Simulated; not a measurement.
# Ewald energy and pressure of the pseudo-ions in hexagonal close-packed thallium by the ion-sphere model

## Problem

A plane-wave calculation of a metal lists an "Ewald energy" among its terms. Anyone who tests such a program, or a new set of atomic data, needs an independent estimate of it. The case here is hexagonal close-packed thallium, space group P6₃/mmc, with two atoms in the cell. Each pseudo-ion carries the charge of the electrons treated as valence: the filled 5d shell and the three outer s and p electrons.

| quantity | symbol | value | unit | origin |
| --- | --- | --- | --- | --- |
| volume an atom | V_a | 28.668 | Å³ | computed [1] |
| valence charge of the Tl pseudo-ion | Z | 13 | e | property of the data set used in the run |

[1] Computed: unnamed code, plane-wave PAW DFT, PBEsol; relaxation of a reference phase for chemical potentials; PAW set soft_1.

Constants: e^2/4πε_0 = 14.4 eV Å; 160.22 GPa per eV/Å³.

The volume is a computed one, from the relaxation below, whose starting structure came from the Crystallography Open Database.

The runs behind the computed values (settings):

| task | program | k mesh | cutoff | occupations | volume an atom (Å³) |
| --- | --- | --- | --- | --- | --- |
| relaxation | unnamed code | 13×13×7 | 420 eV | fermi-dirac 0.05 eV | 28.668 |

1. Show which system of charges the Ewald term describes, and derive its energy with the atomic cell replaced by a sphere.
2. Find the energy an atom.
3. Find the pressure this term exerts.
4. Show on which side of the exact lattice sum the estimate must lie, and compare the two.

## Solution

### Point ions in a uniform background

For a periodic charge density with Fourier components ρ(G) in a cell of volume Ω, the Coulomb energy is

E_C = (Ω/2ε₀) Σ_G |ρ_ion(G) + ρ_el(G)|²/G²

The infinite self-energies of the point ions are to be left out. At G = 0 the ion-ion, ion-electron and electron-electron parts each diverge, but the cell is neutral and the divergences cancel. A program therefore drops them all. A finite remainder, due to the pseudopotential's departure from a pure Coulomb form near the nucleus, is counted elsewhere.

Dropping G = 0 from the ion-ion part removes the mean ionic charge density. What remains is the energy of point ions in a uniform background of opposite charge.

### Energy of one neutral sphere

The approximation is to replace the Wigner-Seitz cell by a sphere of the same volume:

r_s = (3V_a/4π)^(1/3)

The sphere holds one ion and a background of number density n = 3Z/(4πr_s³). It is neutral and spherically symmetric, so it has no field outside and separate spheres do not interact. Two energies remain.

The attraction of the ion to its background is

E₁ = −(Ze²/4πε₀) ∫₀^r_s (n/r) 4πr² dr = −(Ze²/4πε₀) 2πn r_s² = −(3/2) Z²e²/(4πε₀r_s)

The self-energy of the background follows by building it up in shells. Each shell is brought to a ball that already holds the charge Zr³/r_s³:

E₂ = (e²/4πε₀) ∫₀^r_s (Zr³/r_s³)(1/r) n 4πr² dr = (3Z²e²/4πε₀r_s⁶) ∫₀^r_s r⁴ dr = (3/5) Z²e²/(4πε₀r_s)

Together they give

E = E₁ + E₂ = −(9/10) Z²e²/(4πε₀r_s)

### The energy in numbers

r_s = (3 × 28.668 Å³/4π)^(1/3) = 1.8986 Å

E₁ = −1.5 × 13² × 14.4 eV Å/1.8986 Å = −1922.7 eV

E₂ = 0.6 × 13² × 14.4 eV Å/1.8986 Å = 769.07 eV

E = −1922.7 eV + 769.07 eV = −1153.6 eV

### The pressure

At fixed Z, E varies as 1/r_s and so as V^(−1/3). Differentiation gives

P = −dE/dV = E/3V

P = −1153.6 eV/(3 × 28.668 Å³) × 160.22 GPa/(eV/Å³) = −2149 GPa

The negative sign means that the term pulls the crystal together. The metal feels no such pressure: the Hartree and ion-electron terms cancel most of it, because the real valence electrons gather around the ions and screen them. The kinetic and exchange-correlation energies balance the rest.

### Why the estimate must lie low

Spheres of the atomic volume cannot fill space without overlapping, so their independence is only approximate. The sign of the error can still be found. In a large neutral piece of crystal with N ions and energy U, spread each point ion into a uniform ball of radius r_s. In units of Z²e²/(4πε₀r_s), three things change:

- The repulsion between ions stays the same for separate balls and falls for overlapping ones.
- Each ball brings a self-energy of 3/5.
- The attraction of each ion to the background weakens from 3/2 to 2 × 3/5 within its sphere, a rise of 3/10; outside the sphere nothing changes.

The energy after spreading is therefore at most U + (9/10)N. It is also the full field energy of a charge distribution, which cannot be negative. Hence

U/N ≥ −(9/10) Z²e²/(4πε₀r_s)

This is the Lieb-Narnhofer bound, and the ion-sphere value is the bound itself.

### Comparison with the lattice sum

| quantity | by hand | reference | unit | hand value less reference |
| --- | --- | --- | --- | --- |
| electrostatic energy an atom, against the Ewald sum of the run | −1153.6 | −1147.8 (a) | eV | −5.8 (−0.5 %) |

(a) Full calculation, as in [1].

The reference is the Ewald sum for the relaxed crystal, at the same volume and with the same charge. The comparison therefore tests the spherical cell alone, not the density functional. The estimate is too low by 5.8 eV, on the side the bound requires.

For ideal close packing the exact sum is known to lie just under half a per cent above the bound. Nearly all of the miss is thus the cost of rounding a polyhedral cell into a sphere. In the relaxed crystal the ratio c/a lies about 5 % below the ideal value; this raises the exact energy slightly and accounts for the small remainder.

The model is good here because the close-packed cell is nearly spherical. It worsens for open or strongly layered structures, and in a compound with ions of different charge a single radius no longer makes every sphere neutral.

## Use of the number and the error it can bear

No experiment measures this energy, since it depends on which electrons are called valence. With only the three outer electrons as valence it would shrink to about a twentieth. Its use is as a check on a program's Ewald energy and stress. One unit too many or too few in Z shifts the energy by about 15 %, and a confusion of rydberg and hartree by a factor of two. An error of half a per cent hides neither. An Ewald energy below the ion-sphere value by more than rounding proves a mistake.

The estimate cannot serve to choose between crystal structures, whose energies commonly differ by hundredths of an electronvolt an atom. Nor can it stand in for the exact term in an equation of state: half a per cent of the pressure is about 10 GPa, which is not small beside the bulk modulus of a soft metal. Both uses need the exact lattice sum.

The run (cell relaxation, PBEsol, Tl, 2 atoms, k-mesh 13×13×7, cutoff 420 eV) took 6.1 s on 8 threads of Arm Neoverse N1, shared host.
